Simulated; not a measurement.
**The self-interstitial Zn_i (4-fold void) in ZnP2O6 (C2/c) at charge −1**

One charge state (−1) of a self-interstitial in ZnP2O6 (C2/c), run in a cell of 72 host atoms with 1 Zn put in.

Program: an electronic-structure code. Level of theory: plane-wave PAW DFT, PBEsol and LDA; relaxation and single points of a defect supercell at fixed charge in a uniform background. Results are calculated unless marked as measured.

### Step 1. Starting point

The cell holds 73 atoms: 9 Zn, 16 P and 48 O. Its edges and angles: a = 10.196 Å, b = 9.464 Å, c = 13.214 Å, α = 50.2°, β = 61.9°, γ = 84.4°. It derives from ZnP2O6 (space group C2/c). Nearest the centre at fractional (0.968, 0.282, 0.218): Zn73 at 0.00 Å, O63 at 2.28 Å, O59 at 2.28 Å, O35 at 2.29 Å, O37 at 2.29 Å, O47 at 2.57 Å, O41 at 2.57 Å, P19 at 2.82 Å. The cell carries charge −1.

Screening for the image-charge correction: ε∞ = (2.92, 3.00, 2.95), ε0 = principal values (6.01, 7.97, 7.97), from a response run on this crystal (DFPT, PBEsol) at that run's own cell.

The cell's shortest repeat is 9.5 Å.

The run is spin-polarised, with the moment locked to 1 μB.

### Step 2. Relaxing the atoms, PBEsol

Each atom starts 0.05 Å or so off its site in a random direction: a symmetric start keeps its symmetry, and would miss off-centre moves and Jahn–Teller distortions. Forces are taken at one point at (¼, ¼, ¼). The cell holds 1 electron more than the neutral one, with a uniform background that keeps it neutral on the whole. The electron count is odd, so at least one spin is unpaired; this run locks the moment at 1 μB.

File qm1_M1.relax/input.yaml:

```yaml
crystal:
  lattice:
    - [-1.57311879, 8.88955154, 4.73855647]
    - [8.20324943, 0.0, 4.7203215]
    - [9.77636822, 8.88955154, -0.01823498]
  atoms:
    - { symbol: Zn, position: [0.18413438, 0.06586562, 0.43413438] }
    - { symbol: Zn, position: [0.18413438, 0.06586562, 0.93413438] }
    - { symbol: Zn, position: [0.68413438, 0.56586562, 0.43413438] }
    - { symbol: Zn, position: [0.68413438, 0.56586562, 0.93413438] }
    - { symbol: Zn, position: [0.31586562, 0.43413438, 0.06586562] }
    - { symbol: Zn, position: [0.31586562, 0.43413438, 0.56586562] }
    - { symbol: Zn, position: [0.81586562, 0.93413438, 0.06586562] }
    - { symbol: Zn, position: [0.81586562, 0.93413438, 0.56586562] }
    - { symbol: P, position: [0.21996012, 0.02428816, 0.1899619] }
    - { symbol: P, position: [0.21996012, 0.02428816, 0.6899619] }
    - { symbol: P, position: [0.71996012, 0.52428816, 0.1899619] }
    - { symbol: P, position: [0.71996012, 0.52428816, 0.6899619] }
    - { symbol: P, position: [0.4399619, 0.81578982, 0.46996012] }
    - { symbol: P, position: [0.4399619, 0.81578982, 0.96996012] }
    - { symbol: P, position: [0.9399619, 0.31578982, 0.46996012] }
    - { symbol: P, position: [0.9399619, 0.31578982, 0.96996012] }
    - { symbol: P, position: [0.28003988, 0.47571184, 0.3100381] }
    - { symbol: P, position: [0.28003988, 0.47571184, 0.8100381] }
    - { symbol: P, position: [0.78003988, 0.97571184, 0.3100381] }
    - { symbol: P, position: [0.78003988, 0.97571184, 0.8100381] }
    - { symbol: P, position: [0.0600381, 0.68421018, 0.03003988] }
    - { symbol: P, position: [0.0600381, 0.68421018, 0.53003988] }
    - { symbol: P, position: [0.5600381, 0.18421018, 0.03003988] }
    - { symbol: P, position: [0.5600381, 0.18421018, 0.53003988] }
    - { symbol: O, position: [0.14922367, 0.0433204, 0.10707653] }
    - { symbol: O, position: [0.14922367, 0.0433204, 0.60707653] }
    - { symbol: O, position: [0.64922367, 0.5433204, 0.10707653] }
    - { symbol: O, position: [0.64922367, 0.5433204, 0.60707653] }
    - { symbol: O, position: [0.35707653, 0.95037941, 0.39922367] }
    - { symbol: O, position: [0.35707653, 0.95037941, 0.89922367] }
    - { symbol: O, position: [0.85707653, 0.45037941, 0.39922367] }
    - { symbol: O, position: [0.85707653, 0.45037941, 0.89922367] }
    - { symbol: O, position: [0.35077633, 0.4566796, 0.39292347] }
    - { symbol: O, position: [0.35077633, 0.4566796, 0.89292347] }
    - { symbol: O, position: [0.85077633, 0.9566796, 0.39292347] }
    - { symbol: O, position: [0.85077633, 0.9566796, 0.89292347] }
    - { symbol: O, position: [0.14292347, 0.54962059, 0.10077633] }
    - { symbol: O, position: [0.14292347, 0.54962059, 0.60077633] }
    - { symbol: O, position: [0.64292347, 0.04962059, 0.10077633] }
    - { symbol: O, position: [0.64292347, 0.04962059, 0.60077633] }
    - { symbol: O, position: [0.19737734, 0.14712822, 0.22947684] }
    - { symbol: O, position: [0.19737734, 0.14712822, 0.72947684] }
    - { symbol: O, position: [0.69737734, 0.64712822, 0.22947684] }
    - { symbol: O, position: [0.69737734, 0.64712822, 0.72947684] }
    - { symbol: O, position: [0.47947684, 0.6760176, 0.44737734] }
    - { symbol: O, position: [0.47947684, 0.6760176, 0.94737734] }
    - { symbol: O, position: [0.97947684, 0.1760176, 0.44737734] }
    - { symbol: O, position: [0.97947684, 0.1760176, 0.94737734] }
    - { symbol: O, position: [0.09663666, 0.44198595, 0.40989306] }
    - { symbol: O, position: [0.09663666, 0.44198595, 0.90989306] }
    - { symbol: O, position: [0.59663666, 0.94198595, 0.40989306] }
    - { symbol: O, position: [0.59663666, 0.94198595, 0.90989306] }
    - { symbol: O, position: [0.15989306, 0.80148433, 0.34663666] }
    - { symbol: O, position: [0.15989306, 0.80148433, 0.84663666] }
    - { symbol: O, position: [0.65989306, 0.30148433, 0.34663666] }
    - { symbol: O, position: [0.65989306, 0.30148433, 0.84663666] }
    - { symbol: O, position: [0.40336334, 0.05801405, 0.09010694] }
    - { symbol: O, position: [0.40336334, 0.05801405, 0.59010694] }
    - { symbol: O, position: [0.90336334, 0.55801405, 0.09010694] }
    - { symbol: O, position: [0.90336334, 0.55801405, 0.59010694] }
    - { symbol: O, position: [0.34010694, 0.69851567, 0.15336334] }
    - { symbol: O, position: [0.34010694, 0.69851567, 0.65336334] }
    - { symbol: O, position: [0.84010694, 0.19851567, 0.15336334] }
    - { symbol: O, position: [0.84010694, 0.19851567, 0.65336334] }
    - { symbol: O, position: [0.02052316, 0.8239824, 0.05262266] }
    - { symbol: O, position: [0.02052316, 0.8239824, 0.55262266] }
    - { symbol: O, position: [0.52052316, 0.3239824, 0.05262266] }
    - { symbol: O, position: [0.52052316, 0.3239824, 0.55262266] }
    - { symbol: O, position: [0.30262266, 0.35287178, 0.27052316] }
    - { symbol: O, position: [0.30262266, 0.35287178, 0.77052316] }
    - { symbol: O, position: [0.80262266, 0.85287178, 0.27052316] }
    - { symbol: O, position: [0.80262266, 0.85287178, 0.77052316] }
    - { symbol: Zn, position: [0.968488, 0.281512, 0.218488] }
  host:
    repeats: [1, 1, 1]
    atoms:
      - { symbol: Zn, position: [0.18413438, 0.06586562, 0.43413438] }
      - { symbol: Zn, position: [0.18413438, 0.06586562, 0.93413438] }
      # ... 70 more atoms of the perfect host
total_charge: -1
basis:
  ecutwfc: 420
  xc_grid: 2
hamiltonian:
  xc: pbesol
kpoints:
  mp_grid: { grid: [1, 1, 1], shift: [0.25, 0.25, 0.25] }
magnetization:
  spin_polarized: true
  initial_magnetization: 1
  spin_locking: { lock_magnetization: hard }
scf:
  occupations: { method: fixed }
  max_iter: 100
output:
  forces: true
  charged_corrections:
    epsilon: [2.92, 3.0, 2.95]
    static_epsilon: [[6.07, 0.0, -0.33], [0.0, 7.97, 0.0], [-0.33, 0.0, 7.91]]
    defect_position: [0.968488, 0.281512, 0.218488]
relax:
  f_tol: 0.02
  max_steps: 80
  random_displacement: { amplitude: 0.05, seed: 282 }
checkpoint:
  write: "../qm1_M1.relax.run"
  compress: false
  write_wavefunctions: true
  write_every: 100000
```

On the command line:

```bash
$ dft run input.yaml --threads 4 --pin off --max-ram 7536MiB --backend cpu --events-out ev --progress --plain --runs-dir out
```

Numbers of over 12 decimals in the logs are rounded to 6 here.

Output:

```text
[... repeated set-up lines and file paths are left out, and long positions are rounded to six places ...]
Engine: dft, x86_64-unknown-linux-gnu
Pseudopotentials: kind: paw
Pseudopotential: Zn, paw, valence charge 12, recommended cutoff 420 eV (normal), Zn.paw
Pseudopotential: P, paw, valence charge 5, recommended cutoff 420 eV (normal), P.paw
Pseudopotential: O, paw, valence charge 6, recommended cutoff 420 eV (normal), O.paw
Functional definition: PBEsol
  exchange = pbesol_x
  correlation = pbesol_c
Crystal: 73 atoms, lattice volume = 823.122 Å³
Basis set: ecut = 420 eV, 16069 PW (Γ), exchange–correlation on 144×128×180 points (8 copies of the dense FFT grid, shifted against one another)
Bands: 312, of which v1, the nominal top of the filled ones, is band 239 counted from 1 (238 counted from 0)
Symmetry: 1 space group operations
k-points: 1
Non-local potential: Zn, projectors of the file, l = 0: 2, l = 1: 2, l = 2: 3, l = 3: 1
Non-local potential: P, projectors of the file, l = 0: 2, l = 1: 2, l = 2: 2
Non-local potential: O, projectors of the file, l = 0: 2, l = 1: 2, l = 2: 1
PAW form: soft (Blöchl's): semilocal exchange-correlation on the pseudo side does not see the compensation charge
PAW frozen core: Zn, regenerated for the run's functional, and the local potential with it (the file was generated under x = pbe(κ = 0.804, μ = 0.219515), c = pbe(β = 0.066725))
PAW frozen core: P, regenerated for the run's functional, and the local potential with it (the file was generated under x = pbe(κ = 0.804, μ = 0.219515), c = pbe(β = 0.066725))
PAW frozen core: O, regenerated for the run's functional, and the local potential with it (the file was generated under x = pbe(κ = 0.804, μ = 0.219515), c = pbe(β = 0.066725))
PAW one-centre angular grid: Zn, 590 points (default); XC on 64 Gauss nodes
PAW one-centre angular grid: P, 110 points (default); XC on 64 Gauss nodes
PAW one-centre angular grid: O, 110 points (default); XC on 64 Gauss nodes
Initial density: superposition of atomic densities (chi_scale 0.1, normalization cell, long waves kept (reshape's long-wave potential 0.80 eV rms))
Starting moments: Σ|m| = 1 μB on 73 of 73 sites
Initial wavefunctions: pseudopotential atomic-orbital guess
Functional: x = pbesol(κ = 0.804, μ = 0.123457), c = pbesol(β = 0.046)
SCF iter   1: F=—  HF=-68341.390248 eV  |F-HF|=—  |Δ(HF+E_count)|=         —  Δρ=6.14e-2 (↑6.02e-2 ↓6.14e-2)  dr2=1.27e2  dr2_m=2.27e-2  M=1.000 μB ∫|m|=1.020 μB  β_m=0.30  ethr=3.10e-3  ⟨swp⟩=5.0  Hψ=2188  notcnv=0  defer=136
preconditioner: auto → Resta (q_TF=auto, 2.491 Å⁻¹)  ε∞=3.6  [insulator: Δε(μ)=0.329 eV  Ē_g=17.465 eV  n_scr=208 (ndim 8)  ℏωp=28.3 eV  f_vac=0.057  ε∞_Penn≈3.6]
spin=Collinear: Resta preconditioning applied to the charge; magnetization (m = ρ↑ − ρ↓) channel mixes plain (no charge-response kernel on spin).
SCF iter   2: F=—  HF=-68312.953407 eV  |F-HF|=—  |Δ(HF+E_count)|=    2.84e1  Δρ=3.38e-2 (↑3.28e-2 ↓3.38e-2)  dr2=4.11e1  dr2_m=6.34e-3  M=1.000 μB ∫|m|=1.024 μB  β_m=0.45  ethr=3.10e-3  ⟨swp⟩=3.0  Hψ=1113  notcnv=0  defer=142
SCF iter   3: F=—  HF=-68300.673995 eV  |F-HF|=—  |Δ(HF+E_count)|=    1.23e1  Δρ=1.16e-2 (↑1.15e-2 ↓1.16e-2)  dr2=3.63e0  dr2_m=3.81e-3  M=1.000 μB ∫|m|=1.042 μB  β_m=0.57  ethr=3.10e-3  ⟨swp⟩=4.0  Hψ=1057  notcnv=0  defer=139
SCF iter   4: F=—  HF=-68299.624297 eV  |F-HF|=—  |Δ(HF+E_count)|=    1.05e0  Δρ=3.19e-3 (↑3.12e-3 ↓3.19e-3)  dr2=3.07e-1  dr2_m=2.80e-3  M=1.000 μB ∫|m|=1.059 μB  β_m=0.65  ethr=7.62e-4  ⟨swp⟩=4.0  Hψ=900  notcnv=0  defer=142
SCF iter   5: F=—  HF=-68299.649159 eV  |F-HF|=—  |Δ(HF+E_count)|=   2.49e-2  Δρ=1.44e-3 (↑1.44e-3 ↓1.43e-3)  dr2=5.82e-2  dr2_m=2.44e-4  M=1.000 μB ∫|m|=1.062 μB  β_m=0.70  ethr=6.44e-5  ⟨swp⟩=5.0  Hψ=1321  notcnv=0  defer=143
SCF iter   6: F=—  HF=-68299.654150 eV  |F-HF|=—  |Δ(HF+E_count)|=   4.99e-3  Δρ=6.39e-4 (↑6.39e-4 ↓6.17e-4)  dr2=9.64e-3  dr2_m=1.99e-5  M=1.000 μB ∫|m|=1.064 μB  β_m=0.71  ethr=1.22e-5  ⟨swp⟩=4.0  Hψ=975  notcnv=0  defer=143
SCF iter   7: F=—  HF=-68299.654775 eV  |F-HF|=—  |Δ(HF+E_count)|=   6.25e-4  Δρ=2.94e-4 (↑2.85e-4 ↓2.94e-4)  dr2=2.61e-3  dr2_m=6.80e-6  M=1.000 μB ∫|m|=1.064 μB  β_m=0.66  ethr=2.02e-6  ⟨swp⟩=3.0  Hψ=1027  notcnv=0  defer=143
SCF iter   8: F=—  HF=-68299.655251 eV  |F-HF|=—  |Δ(HF+E_count)|=   4.77e-4  Δρ=1.26e-4 (↑1.26e-4 ↓1.26e-4)  dr2=5.00e-4  dr2_m=8.24e-7  M=1.000 μB ∫|m|=1.064 μB  β_m=0.67  ethr=5.46e-7  ⟨swp⟩=3.0  Hψ=1019  notcnv=0  defer=143
SCF iter   9: F=—  HF=-68299.655577 eV  |F-HF|=—  |Δ(HF+E_count)|=   3.26e-4  Δρ=6.19e-5 (↑6.19e-5 ↓6.08e-5)  dr2=1.36e-4  dr2_m=1.02e-7  M=1.000 μB ∫|m|=1.064 μB  β_m=0.74  ethr=1.05e-7  ⟨swp⟩=2.5  Hψ=1061  notcnv=0  defer=143
SCF iter  10: F=—  HF=-68299.655733 eV  |F-HF|=—  |Δ(HF+E_count)|=   1.56e-4  Δρ=3.42e-5 (↑3.42e-5 ↓3.36e-5)  dr2=3.52e-5  dr2_m=2.12e-8  M=1.000 μB ∫|m|=1.064 μB  β_m=0.68  ethr=2.86e-8  ⟨swp⟩=3.0  Hψ=946  notcnv=0  defer=143
SCF iter  11: F=-68299.655760 eV  HF=-68299.655754 eV  |F-HF|=5.45e-6  |Δ(HF+E_count)|=   2.08e-5  Δρ=9.18e-6 (↑9.14e-6 ↓9.18e-6)  dr2=3.31e-6  dr2_m=1.07e-8  M=1.000 μB ∫|m|=1.064 μB  ethr=2.10e-9  ⟨swp⟩=6.0  Hψ=2005  notcnv=0
SCF 1 converged in 11 iterations: F = -68299.655760 eV  dr2 = 3.31e-6
  greatest PAW one-centre occupation: 0.993 electrons in one spin orbital (limit 2), on the Zn atom at site 3 (counted from 0), in its partial waves of l = 2
relax step   1: F+E_penalty+E_count = -68299.65575968 eV  Δ(F+E_penalty+E_count) = +0.000e0 eV  max|allowed force component| = 5.891e0 eV/Å  Δτ_max = 0.0000 Å  (11 SCF iters, dr2 threshold 1.00e-5 eV, accepted)
[... the SCF cycles and remarks between the steps are left out from here to the last step ...]
relax step   2: F+E_penalty+E_count = -68301.62670602 eV  Δ(F+E_penalty+E_count) = -1.971e0 eV  max|allowed force component| = 3.261e0 eV/Å  Δτ_max = 0.0972 Å  (7 SCF iters, dr2 threshold 1.00e-4 eV, accepted)
relax step   3: F+E_penalty+E_count = -68303.05579138 eV  Δ(F+E_penalty+E_count) = -1.429e0 eV  max|allowed force component| = 7.203e-1 eV/Å  Δτ_max = 0.1950 Å  (7 SCF iters, dr2 threshold 1.00e-4 eV, accepted)
relax step   4: F+E_penalty+E_count = -68303.17641782 eV  Δ(F+E_penalty+E_count) = -1.206e-1 eV  max|allowed force component| = 6.464e-1 eV/Å  Δτ_max = 0.2000 Å  (7 SCF iters, dr2 threshold 3.24e-5 eV, accepted)
relax step   5: F+E_penalty+E_count = -68303.23970667 eV  Δ(F+E_penalty+E_count) = -6.329e-2 eV  max|allowed force component| = 3.667e-1 eV/Å  Δτ_max = 0.1541 Å  (7 SCF iters, dr2 threshold 2.61e-5 eV, accepted)
[...]
relax step  19: F+E_penalty+E_count = -68303.38634982 eV  Δ(F+E_penalty+E_count) = -5.476e-4 eV  max|allowed force component| = 7.795e-2 eV/Å  Δτ_max = 0.0298 Å  (9 SCF iters, accepted)
relax step  20: F+E_penalty+E_count = -68303.37682886 eV  Δ(F+E_penalty+E_count) = +9.521e-3 eV  max|allowed force component| = 1.198e-1 eV/Å  Δτ_max = 0.0881 Å  (8 SCF iters, dr2 threshold 5.15e-7 eV, rejected (line search))
SCF iter   1: F=—  HF=-68303.431383 eV  |F-HF|=—  |Δ(HF+E_count)|=         —  Δρ=2.62e-3 (↑2.52e-3 ↓2.62e-3)  dr2=1.37e-1  dr2_m=9.21e-5  M=1.000 μB ∫|m|=1.054 μB  β_m=0.30  ethr=2.94e-4  ⟨swp⟩=5.5  Hψ=1403  notcnv=0  defer=143
SCF iter   2: F=—  HF=-68303.405822 eV  |F-HF|=—  |Δ(HF+E_count)|=   2.56e-2  Δρ=1.79e-3 (↑1.72e-3 ↓1.79e-3)  dr2=5.46e-2  dr2_m=5.00e-5  M=1.000 μB ∫|m|=1.054 μB  β_m=0.55  ethr=2.87e-5  ⟨swp⟩=3.0  Hψ=811  notcnv=0  defer=143
SCF iter   3: F=—  HF=-68303.389220 eV  |F-HF|=—  |Δ(HF+E_count)|=   1.66e-2  Δρ=3.85e-4 (↑3.79e-4 ↓3.85e-4)  dr2=2.73e-3  dr2_m=2.24e-6  M=1.000 μB ∫|m|=1.054 μB  β_m=0.54  ethr=1.14e-5  ⟨swp⟩=4.0  Hψ=778  notcnv=0  defer=143
SCF iter   4: F=—  HF=-68303.388723 eV  |F-HF|=—  |Δ(HF+E_count)|=   4.97e-4  Δρ=1.44e-4 (↑1.44e-4 ↓1.44e-4)  dr2=3.73e-4  dr2_m=5.22e-7  M=1.000 μB ∫|m|=1.054 μB  β_m=0.62  ethr=5.73e-7  ⟨swp⟩=3.0  Hψ=1056  notcnv=0  defer=141
SCF iter   5: F=—  HF=-68303.388794 eV  |F-HF|=—  |Δ(HF+E_count)|=   7.14e-5  Δρ=5.62e-5 (↑5.59e-5 ↓5.62e-5)  dr2=7.84e-5  dr2_m=6.85e-8  M=1.000 μB ∫|m|=1.054 μB  β_m=0.60  ethr=7.81e-8  ⟨swp⟩=2.5  Hψ=773  notcnv=0  defer=138
SCF iter   6: F=—  HF=-68303.388786 eV  |F-HF|=—  |Δ(HF+E_count)|=   7.80e-6  Δρ=1.78e-5 (↑1.78e-5 ↓1.78e-5)  dr2=9.74e-6  dr2_m=3.37e-8  M=1.000 μB ∫|m|=1.054 μB  β_m=0.63  ethr=1.64e-8  ⟨swp⟩=3.0  Hψ=1039  notcnv=0  defer=138
SCF iter   7: F=—  HF=-68303.388787 eV  |F-HF|=—  |Δ(HF+E_count)|=   7.37e-7  Δρ=6.66e-6 (↑6.66e-6 ↓6.61e-6)  dr2=1.80e-6  dr2_m=7.89e-9  M=1.000 μB ∫|m|=1.054 μB  β_m=0.78  ethr=2.04e-9  ⟨swp⟩=3.0  Hψ=899  notcnv=0  defer=138
SCF iter   8: F=—  HF=-68303.388788 eV  |F-HF|=—  |Δ(HF+E_count)|=   1.18e-6  Δρ=4.11e-6 (↑4.11e-6 ↓3.97e-6)  dr2=4.40e-7  dr2_m=4.41e-10  M=1.000 μB ∫|m|=1.054 μB  β_m=0.69  ethr=3.77e-10  ⟨swp⟩=2.0  Hψ=968  notcnv=0  defer=138
SCF iter   9: F=-68303.388788 eV  HF=-68303.388788 eV  |F-HF|=2.10e-9  |Δ(HF+E_count)|=   2.21e-8  Δρ=1.53e-6 (↑1.48e-6 ↓1.53e-6)  dr2=6.74e-8  dr2_m=1.59e-10  M=1.000 μB ∫|m|=1.054 μB  ethr=2.10e-11  ⟨swp⟩=3.0  Hψ=2098  notcnv=0
SCF 21 converged in 9 iterations: F = -68303.388788 eV  dr2 = 6.74e-8
relax step  21: F+E_penalty+E_count = -68303.38878838 eV  Δ(F+E_penalty+E_count) = -2.439e-3 eV  max|allowed force component| = 1.923e-2 eV/Å  Δτ_max = 0.0132 Å  (9 SCF iters, accepted)
NSCF: frozen V_eff on 1 k-points
the band table was solved once a step of the walk had ended and its energy, with any forces and stress, was formed, with the checks that follow a solve (2821 applications of the Hamiltonian). They found nothing against the state; [...]
SCF converged after 9 iterations
Stability checked in part: among states of this total moment the steps that led to this state did not find it unstable. No probe was made; neither looks for a lower state of another moment (fixed_total_moment; see scf.lower_state_search)
Magnetization: 1.0000 μB (239.0000 up, 238.0000 down)
Absolute magnetization: 1.0375 μB (∫|ρ↑−ρ↓|, with the PAW one-centre terms)
Spin contamination: 0.0001 ħ² per cell (⟨S²⟩ above its minimum at these occupations)
Per-site moments (μB) at R_I (Å): [(0.00663607, 0.818199), (0.00706368, 0.826445), (0.010623, 0.823907), [... 70 left out ...]
Free energy (F): -68303.388788 eV
Harris-Foulkes:  -68303.388788 eV  (|F-HF|=2.10e-9)
Internal energy: -68303.388788 eV  (E = F + TS)
E sigma→0 (E₀):  -68303.388788 eV
Fermi energy:    9.857427 (↑ 9.857427, ↓ 7.827180) eV
--- Per-component energies (eV) ---
  E_band       = -970.677538
  E_kinetic    = 10955.576793
  E_local      = -39310.284557  (includes V_loc(G=0)·N_el)
  E_nonlocal   = 8421.199404
  E_hartree    = 15232.102696
  E_xc         = -5726.187698
  E_vxc        = -5973.431985  (∫ρ·V_xc dr)
  E_paw        = -32378.250925  (= ΣΔE_a)
  E_vpaw       = -5528.052120  (= ΣTr[D̂ρ^β])
  E_aug_tail   = 0.116254  (compensation charges beyond the density's cutoff)
  E_ewald      = -25507.268306
  E_core_change = 9.607551  (= ΣΔE_core)
  E_smearing   = -0.000000  (= −TS)
  E_closure    = 0.000000  (closes the sum)
  E_deformation_potential = -13.087807  (in the stress; not in F)
  Σ components = -68303.388788   (vs F -68303.388788, Δ=0.00e0)
--- Forces (eV/Å), atoms counted from 1 ---
  atom   1  Zn    -0.00428497     0.00191886    -0.00025370
  atom   2  Zn    -0.00406763     0.00615509     0.00262640
  [... 16 atoms left out ...]
  atom  19  P     -0.00465107     0.00012101     0.00238191
  [... 1 atom left out ...]
  atom  21  P     -0.01412963     0.01766059     0.00726245
  [... 13 atoms left out ...]
  atom  35  O      0.00083547    -0.00018896     0.00177682
  [... 1 atom left out ...]
  atom  37  O      0.00462811    -0.00797483    -0.00734825
  [... 3 atoms left out ...]
  atom  41  O      0.00163804     0.00338244     0.00176141
  [... 5 atoms left out ...]
  atom  47  O     -0.00048351    -0.00341027     0.00208509
  [... 7 atoms left out ...]
  atom  55  O     -0.00133187    -0.00063231     0.00147399
  [... 3 atoms left out ...]
  atom  59  O      0.00115470     0.00301705    -0.00857066
  [... 3 atoms left out ...]
  atom  63  O      0.00127884     0.00053531    -0.00171769
  [... 9 atoms left out ...]
  atom  73  Zn     0.00058080     0.00585607     0.01017611
  max |Σ_I F_I| component: 1.63e-4 eV/Å
--- Charged-cell corrections in eV (Makov–Payne, q = -1.000 e, ε = [[6.070, 0.000, -0.330], [0.000, 7.970, 0.000], [-0.330, 0.000, 7.910]]) ---
  F (periodic)     = -68303.388788  (uncorrected; the corrections below are reported, never added to it)
  E_corr1          = +0.301573  (monopole, q²α_M/2ε̄L, of the cell on which ε is isotropic)
  F Makov-Payne    = -68303.087215  (F + E_corr1; no measured alignment; for a localised charge, not one spread in a band: unchecked)
  no potential alignment in this run, which stands beside a crystal: run the host's input off dft write-host-input, and read the two finished runs by dft place-levels (neither reads a slab, a wire or a sheet, whose cell leaves a vacuum)
--- Band table (eV) ---
  k-point 0 ↑: bands = ["-17.0484", "-16.9625", "-16.8964", "-16.8177", [... 304 left out ...] "15.6573", "15.7221", "15.7895", "15.8513"]
  k-point 0 ↓: bands = ["-17.0327", "-16.9479", "-16.8819", "-16.8037", [... 304 left out ...] "15.6922", "15.7536", "15.8201", "15.8827"]
--- Relaxed structure (21 steps of the walk, 18 accepted, 0 SCFs on fresh bases) ---
  F+E_penalty+E_count = -68303.38878838 eV   max|allowed force component| = 1.923e-2 eV/Å
  atoms:
    - { symbol: Zn, position: [0.188624, 0.061865, 0.433749] }
    - { symbol: Zn, position: [0.184102, 0.074875, 0.933845] }
    [... 16 atoms left out ...]
    - { symbol: P, position: [0.780899, 0.982782, 0.303907] }
    [... 1 atom left out ...]
    - { symbol: P, position: [0.055766, 0.710241, 0.030276] }
    [... 13 atoms left out ...]
    - { symbol: O, position: [0.854372, 0.975285, 0.383010] }
    [... 1 atom left out ...]
    - { symbol: O, position: [0.143013, 0.609685, 0.108154] }
    [... 3 atoms left out ...]
    - { symbol: O, position: [0.208462, 0.105972, 0.249595] }
    [... 5 atoms left out ...]
    - { symbol: O, position: [0.978277, 0.172880, 0.448972] }
    [... 7 atoms left out ...]
    - { symbol: O, position: [0.663576, 0.303125, 0.346000] }
    [... 3 atoms left out ...]
    - { symbol: O, position: [0.905149, 0.571848, 0.091343] }
    [... 3 atoms left out ...]
    - { symbol: O, position: [0.836114, 0.206994, 0.147001] }
    [... 9 atoms left out ...]
    - { symbol: Zn, position: [1.026623, 0.265490, 0.208433] }
```

The job ended after 8 min (4 threads of Intel Xeon Platinum 8259CL at 2.50GHz (Skylake/Cascade Lake), shared host; peak memory 3.1 GiB; 31 min of CPU time).

(Continued in part 2 of 2.)

[Logs are printed without paths, hosts, clocks, repeated set-up lines and the standing remarks that a program may print on its own settings, such as how far it seeks lower states.]

[Hosts, paths, dates, database ids (printed as entryN), source tags and the programs' standing remarks are cut or masked in the printed files.]

[A defect's name tells the site on which it was built; relaxed atoms can leave that site.]

[For some hosts the program warned that the k-mesh of the response run may be too coarse for force constants and the static dielectric constant; such warnings are not shown here.]
